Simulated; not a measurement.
# Quasi-harmonic thermodynamics of MoSe2 (P6_3/mmc)

Wanted: α(T), C_P(T) and B(T) of MoSe2 in the quasi-harmonic approximation.

Program: an electronic-structure code. Level of theory: DFT LDA, scalar-relativistic, plane waves, PAW; PAW set soft_1. Results are calculated unless marked as measured.

Report form: the programs' logs are mostly left out.

The database entry behind the starting cell has ideal inner coordinates that were not refined, so it need not match the best structure at ambient conditions.

**1. Starting point**

It takes space group P6_3/mmc (No. 194, hexagonal). Conventional cell: a = 3.288 Å, b = 3.288 Å, c = 12.900 Å, α = 90.00°, β = 90.00°, γ = 120.00°. Mo has 6 Se at 2.49 Å nearest. Nearest to Se lie 3 Mo at 2.49 Å. Farther neighbours and most contacts between anions are not listed.

**2. Probe on a coarse mesh**

A cheap single point shows whether the cell is a metal or an insulator and how far it is from rest; that sets the k-mesh and the occupations of what follows.

The input, input.yaml:

```yaml
crystal:
  lattice:
    - [3.288, 0.0, 0.0]
    - [-1.644, 2.8474915276, 0.0]
    - [0.0, 0.0, 12.9]
  atoms:
    - { symbol: Mo, position: [0.3333333333, 0.6666666667, 0.25] }
    - { symbol: Mo, position: [0.6666666667, 0.3333333333, 0.75] }
    - { symbol: Se, position: [0.3333333333, 0.6666666667, 0.625] }
    - { symbol: Se, position: [0.6666666667, 0.3333333333, 0.125] }
    - { symbol: Se, position: [0.3333333333, 0.6666666667, 0.875] }
    - { symbol: Se, position: [0.6666666667, 0.3333333333, 0.375] }
kpoints:
  mp_grid: { grid: [6, 6, 2] }
hamiltonian:
  xc: lda
  pseudopotentials: { kind: paw, paw: { folder: soft_1 }, xc_functional: pbe }
scf:
  occupations: { method: gaussian, width: 0.1 }
  lower_state_search: "off"
output:
  forces: true
  stress: true
  eigenvalues: true
```

The run is started by

```console
dft run input.yaml --threads 18 --pin off --max-ram 92160MiB --backend cuda --events-out ev --progress --plain --runs-dir out
```

Elapsed: 1.7 s, on 1 × NVIDIA GB200 with 18 threads of Arm Neoverse V2, shared host; peak memory 1.1 GiB.

A gap read on the k-mesh alone can miss the band edges.

Numbers from this step:

| Item | Value |
| --- | --- |
| pressure | 0.5563 GPa |
| gap on the k-mesh | 0.8325 eV |
| volume per atom | 20.13 Å³/atom |

Force by atom:

```
atom  x (eV/Å)  y (eV/Å)  z (eV/Å)   size
 Mo1     0.000     0.000     0.000  0.000
 Mo2     0.000     0.000     0.000  0.000
 Se3     0.000     0.000    -0.584  0.584
 Se4     0.000     0.000    -0.584  0.584
 Se5     0.000     0.000     0.584  0.584
 Se6     0.000     0.000     0.584  0.584
```

The start is under 0.56 GPa at this level and looks like an insulator or semiconductor on this mesh.

**3. Relaxation**

Phonons are second derivatives about a minimum, so cell and atoms are relaxed first, inside the symmetry of the start.

Changes to input.yaml since step 2:

```diff
@@ -13,3 +13,3 @@
 kpoints:
-  mp_grid: { grid: [6, 6, 2] }
+  mp_grid: { grid: [9, 9, 2] }
 hamiltonian:
@@ -18,3 +18,3 @@
 scf:
-  occupations: { method: gaussian, width: 0.1 }
+  occupations: { method: gaussian, width: 0.02 }
   lower_state_search: "off"
@@ -24 +24,6 @@
   eigenvalues: true
+relax:
+  adjacent_minimum: "off"
+  f_tol: 0.005
+  max_steps: 80
+  cell: { stress_tol: 0.05 }
```

Run time: 4.5 s. Hardware: 1 × NVIDIA GB200 with 18 threads; peak memory 1.2 GiB; 8.8 s of CPU time.

Step by step:

```
step  energy less that of the first step (eV)  largest force component (eV/Å)  pressure (GPa)  volume (Å³)
   1                                   0.0000                          0.5783            0.56       120.78
   2                                   0.3183                          0.9923            2.83       106.85
   3                                  -0.0584                          0.2097           -1.88       118.05
   4                                  -0.0679                          0.0135            0.26       116.24
   5                                  -0.0682                          0.0007            0.00       116.40
   6                                  -0.0675                          0.0005            0.00       116.40
```

The log counts 1 steps on a newly chosen plane-wave basis, not all of them marked here; energy and pressure can jump at such steps. Relaxation step 2 was tried and not accepted.

Forces are held to the 24 operations that the run works with; a distortion that breaks them can't arise in this run.

```
conventional cell, symmetrised  before   after  change
                         a (Å)   3.288   3.248  -1.2 %
                         b (Å)   3.288   3.248  -1.2 %
                         c (Å)  12.900  12.738  -1.3 %
              volume (Å³/atom)   20.13   19.40  -3.6 %
```

The atoms that moved most (Å, as changes of fractional coordinates times the final cell):

```
atom     dx     dy      dz  length
 Se5  0.000  0.000   0.065   0.065
 Se4  0.000  0.000  -0.065   0.065
 Se6  0.000  0.000   0.065   0.065
 Se3  0.000  0.000  -0.065   0.065
```

The relaxed structure:

```xyz
6
Lattice="3.2483 0.0000 0.0000 -1.6241 2.8131 0.0000 0.0000 0.0000 12.7383" Properties=species:S:1:pos:R:3 pbc="T T T"
Mo    0.0000    1.8754    3.1846
Mo    1.6241    0.9377    9.5537
Se    0.0000    1.8754    7.8964
Se    1.6241    0.9377    1.5273
Se    0.0000    1.8754   11.2110
Se    1.6241    0.9377    4.8418
```

This step gave:

* pressure: -0.004421 GPa
* gap on the k-mesh: 0.8406 eV
* volume per atom: 19.40 Å³/atom

The relaxation ends with a largest force component of 5.3e-4 eV/Å and a pressure of 0.00 GPa.

**4. Relaxing to small residual forces and stress**

The relaxation is repeated with tighter thresholds on force and stress, since phonons are sensitive to what is left; a change of mesh or smearing in the input moves the cell too.

input.yaml, the sections that differ from step 3:

```yaml
crystal:
  lattice:
    - [3.2482724032, 0.0, 0.0]
    - [-1.6241362016, 2.8130864196, 0.0]
    - [0.0, 0.0, 12.7382594589]
  atoms:
    - { symbol: Mo, position: [0.3333333333, 0.6666666667, 0.25] }
    - { symbol: Mo, position: [0.6666666667, 0.3333333333, 0.75] }
    - { symbol: Se, position: [0.3333333333, 0.6666666667, 0.6198993223] }
    - { symbol: Se, position: [0.6666666667, 0.3333333333, 0.1198993223] }
    - { symbol: Se, position: [0.3333333333, 0.6666666667, 0.8801006777] }
    - { symbol: Se, position: [0.6666666667, 0.3333333333, 0.3801006777] }
scf:
  occupations: { method: fixed }
  lower_state_search: "off"
relax:
  adjacent_minimum: "off"
  f_tol: 0.001
  max_steps: 60
  cell: { stress_tol: 0.01 }
# kpoints, hamiltonian, output: as in step 3
```

Run time: 3.2 s. Hardware: 1 × NVIDIA GB200 with 18 threads; peak memory 1.2 GiB; 5.4 s of CPU time.

Little changed from the start: no atom moved by 0.005 Å and no cell edge by 0.1 %.

This step gave:

- pressure: -0.002131 GPa
- gap on the k-mesh: 0.8423 eV

The residual pressure is -0.0021 GPa, small enough for phonons.

**5. The quasi-harmonic study**

Thermal expansion follows from how the free energy of the vibrations (and of the electrons in a metal) changes with strain, so the program makes strained cells, their phonons and a fit in one run.

input.yaml, the sections that differ from step 4:

```yaml
crystal:
  lattice:
    - [3.2481581214, 0.0, 0.0]
    - [-1.6240790607, 2.8129874486, 0.0]
    - [0.0, 0.0, 12.7421788198]
  atoms:
    - { symbol: Mo, position: [0.3333333333, 0.6666666667, 0.25] }
    - { symbol: Mo, position: [0.6666666667, 0.3333333333, 0.75] }
    - { symbol: Se, position: [0.3333333333, 0.6666666667, 0.6199373251] }
    - { symbol: Se, position: [0.6666666667, 0.3333333333, 0.1199373251] }
    - { symbol: Se, position: [0.3333333333, 0.6666666667, 0.8800626749] }
    - { symbol: Se, position: [0.6666666667, 0.3333333333, 0.3800626749] }
output:
  eigenvalues: true
phonons:
  method: dfpt
  qmesh: [3, 3, 1]
  temperatures: { t_max: 800.0, t_step: 50 }
  thermal_expansion: {}
# kpoints, hamiltonian, scf: as in step 4
# relax: removed
```

Wall time 89 s (1 × NVIDIA GB200 with 18 threads); peak memory 3.1 GiB.

This step gave:

```yaml
pressure: -0.006736 GPa
volume_expansion_coefficient_at_298_k: 24.42 1e-6/K
c_p_at_298_k: 22.88 J/mol-atom/K
entropy_at_298_k: 28.73 J/mol-atom/K
isothermal_bulk_modulus_at_298_k: 40.49 GPa
grueneisen_parameter_at_298_k: 0.5109
volume_at_298_k: 19.56 Å³/atom
principal_linear_expansion_coefficients_at_298_k: 7.039, 7.039, 10.34 1e-6/K
```

Strained cells of the study; zero-point energy where phonons were solved; the pressures are stresses at a fixed cutoff and can carry an offset from the finite basis. Expansion cells, by row:

```
cell  |a| (Å)  |b| (Å)  |c| (Å)  V (Å³/atom)  E - E_lowest (meV/atom)  pressure, compression positive (GPa)  gap (eV)  zero-point energy (meV/atom)
   1    3.248    3.248    12.74         19.4                        0                                -0.019    0.8423                             -
   2    3.274    3.274    12.84        19.87                    2.226                                -1.491    0.8686                             -
   3    3.222    3.222    12.64        18.95                    2.289                                 1.633    0.8127                             -
   4    3.232    3.232    12.87         19.4                    0.841                                 0.572     0.906                             -
   5    3.264    3.264    12.62         19.4                    0.861                                -0.569    0.7819                             -
   6    3.248    3.248    12.75        19.41                    0.001                                 -0.03    0.8449                         38.38
   7    3.264    3.264    12.81        19.71                    0.903                                -0.968    0.8616                         38.03
   8     3.24     3.24    12.81        19.41                    0.223                                 0.262    0.8763                         38.49
   9    3.276    3.276    12.92        20.02                    2.978                                -1.669    0.8987                         37.76
  10    3.272    3.272    12.79        19.76                    1.713                                -1.312    0.8465                         37.89
  11    3.265    3.265    12.98        19.97                    1.987                                -1.237    0.9255                         37.93
  12    3.216    3.216    12.62        18.84                    3.571                                 2.065    0.8075                             -
  13    3.232    3.232    12.68        19.12                    0.864                                  0.98    0.8269                             -
  14    3.289    3.289    13.01        20.32                    6.509                                 -2.39    0.9227                             -
  15    3.241    3.241    12.94        19.62                    0.716                                 0.001    0.9284                             -
  16    3.283    3.283    12.74        19.81                    3.244                                 -1.73    0.8212                             -
```

Quasi-harmonic; a, b, c are the run's own cell vectors. Expansion, by row:

```
T (K)  a (Å)  b (Å)  c (Å)  alpha (deg)  beta (deg)  gamma (deg)  cell volume (Å³/cell)  alpha_a (1e-6/K)  alpha_b (1e-6/K)  alpha_c (1e-6/K)  alpha_V (1e-6/K)  C_P (J/mol-atom/K)  C_V (J/mol-atom/K)  S (J/mol-atom/K)  B_T (GPa)  B_S (GPa)  Grueneisen  extrapolation  fit error (1e-6/K)
    0  3.251  3.251  12.75           90          90          120                  116.7                 0                 0                 0                 0                   0                   0                 0      41.87      41.87           -              0                   0
   50  3.251  3.251  12.75           90          90          120                  116.8              1.77              1.77              6.27               9.8                4.75               4.748             2.139      41.75      41.77        1.01              0                0.08
  100  3.252  3.252  12.76           90          90          120                  116.8              4.26              4.26              8.77              17.3               13.03               13.01              8.11      41.51      41.56       0.647              0                0.25
  150  3.253  3.253  12.76           90          90          120                    117              5.65              5.65              9.71                21               17.98               17.95             14.44      41.25      41.32       0.567              0                0.34
  200  3.254  3.254  12.77           90          90          120                  117.1              6.37              6.37              10.1             22.84               20.59               20.54                20      40.99      41.09       0.536              0                0.35
  250  3.255  3.255  12.78           90          90          120                  117.2              6.79              6.79             10.27             23.84               22.04               21.97             24.77      40.73      40.86        0.52              0                0.33
298.1  3.256  3.256  12.78           90          90          120                  117.4              7.04              7.04             10.34             24.42               22.88                22.8             28.73      40.49      40.64       0.511              0                0.31
  300  3.256  3.256  12.78           90          90          120                  117.4              7.05              7.05             10.34             24.44               22.91               22.82             28.87      40.48      40.63       0.511              0                0.31
  350  3.257  3.257  12.79           90          90          120                  117.5              7.23              7.23             10.36             24.82               23.47               23.37             32.45      40.23       40.4       0.504              0                0.28
  400  3.258  3.258   12.8           90          90          120                  117.7              7.36              7.36             10.35             25.07               23.86               23.74             35.61      39.98      40.18       0.499              0                0.26
  450   3.26   3.26   12.8           90          90          120                  117.8              7.46              7.46             10.32             25.25               24.14                  24             38.43      39.74      39.97       0.494              0                0.25
  500  3.261  3.261  12.81           90          90          120                    118              7.55              7.55             10.28             25.37               24.34               24.19             40.99      39.51      39.75       0.491              0                0.25
  550  3.262  3.262  12.82           90          90          120                  118.1              7.62              7.62             10.22             25.46                24.5               24.34             43.31      39.28      39.55       0.487              0                0.28
  600  3.263  3.263  12.82           90          90          120                  118.3              7.69              7.69             10.15             25.53               24.63               24.45             45.45      39.06      39.35       0.484              0                0.32
  650  3.265  3.265  12.83           90          90          120                  118.4              7.75              7.75             10.07             25.57               24.74               24.55             47.43      38.84      39.15       0.481              0                0.37
  700  3.266  3.266  12.84           90          90          120                  118.6              7.81              7.81              9.99              25.6               24.83               24.62             49.27      38.63      38.96       0.478              0                0.44
  750  3.267  3.267  12.84           90          90          120                  118.7              7.86              7.86              9.89             25.61               24.91               24.69             50.98      38.42      38.77       0.475              0                0.51
  800  3.268  3.268  12.85           90          90          120                  118.9              7.91              7.91              9.78             25.61               24.98               24.74             52.59      38.22      38.59       0.472              0                0.58
```

Table of expansion coefficient by temperature; values in 1e-6/K:

```
temperature (K)  volume  principal 1  principal 3
              0       0            0            0
             50     9.8         1.77         6.27
            100    17.3         4.26         8.77
            150      21         5.65         9.71
            200    22.8         6.37         10.1
            250    23.8         6.79         10.3
            298    24.4         7.04         10.3
            300    24.4         7.05         10.3
            350    24.8         7.23         10.4
            400    25.1         7.36         10.3
            450    25.2         7.46         10.3
            500    25.4         7.55         10.3
            550    25.5         7.62         10.2
            600    25.5         7.69         10.2
            650    25.6         7.75         10.1
            700    25.6         7.81         9.99
            750    25.6         7.86         9.89
            800    25.6         7.91         9.78
```

At 298 K the volume expansion is 24.4 × 10⁻⁶/K and B_T is 40.5 GPa. The program raised the cutoff to 487.2 eV by itself: with no cutoff typed, the study takes about 1.16 times the default for its relaxations and scales it with the volume for the phonons.

**6. What came out**

| Item | Value |
| --- | --- |
| settings of these figures | LDA, 487.2 eV, k 9×9×2, q 3×3×1 |
| volume expansion coefficient at 298 K | 24.42 1e-6/K |
| C_P at 298 K | 22.88 J/mol-atom/K |
| entropy at 298 K | 28.73 J/mol-atom/K |
| isothermal bulk modulus at 298 K | 40.49 GPa |
| Grüneisen parameter at 298 K | 0.5109 |
| volume at 298 K | 19.56 Å³/atom |
| principal linear expansion coefficients at 298 K | 7.039, 7.039, 10.34 1e-6/K |

In words: Near room temperature MoSe2 expands by 24.4 × 10⁻⁶/K in volume by LDA, with C_P = 22.9 J/(mol K) per mole of atoms and B_T = 40.5 GPa. The expansion is anisotropic: the principal values at 298 K run from 7.04 to 10.3 × 10⁻⁶/K. C_P at room temperature is 92 % of the classical 3R an atom, so the stiffest modes are still partly frozen out. The program warned that the phonons of some cells were interpolated without the dipole term. The PAW files were made for PBE and are used here under another functional, for which the program regenerates the frozen cores.

[Logs are printed without paths, hosts, clocks, repeated set-up lines and the standing remarks that a program may print on its own settings, such as how far it seeks lower states.]

[Hosts, paths, dates, database ids (printed as entryN), source tags and the programs' standing remarks are cut or masked in the printed files.]

[A step with changed settings may run another functional than the one named; its input shows which.]
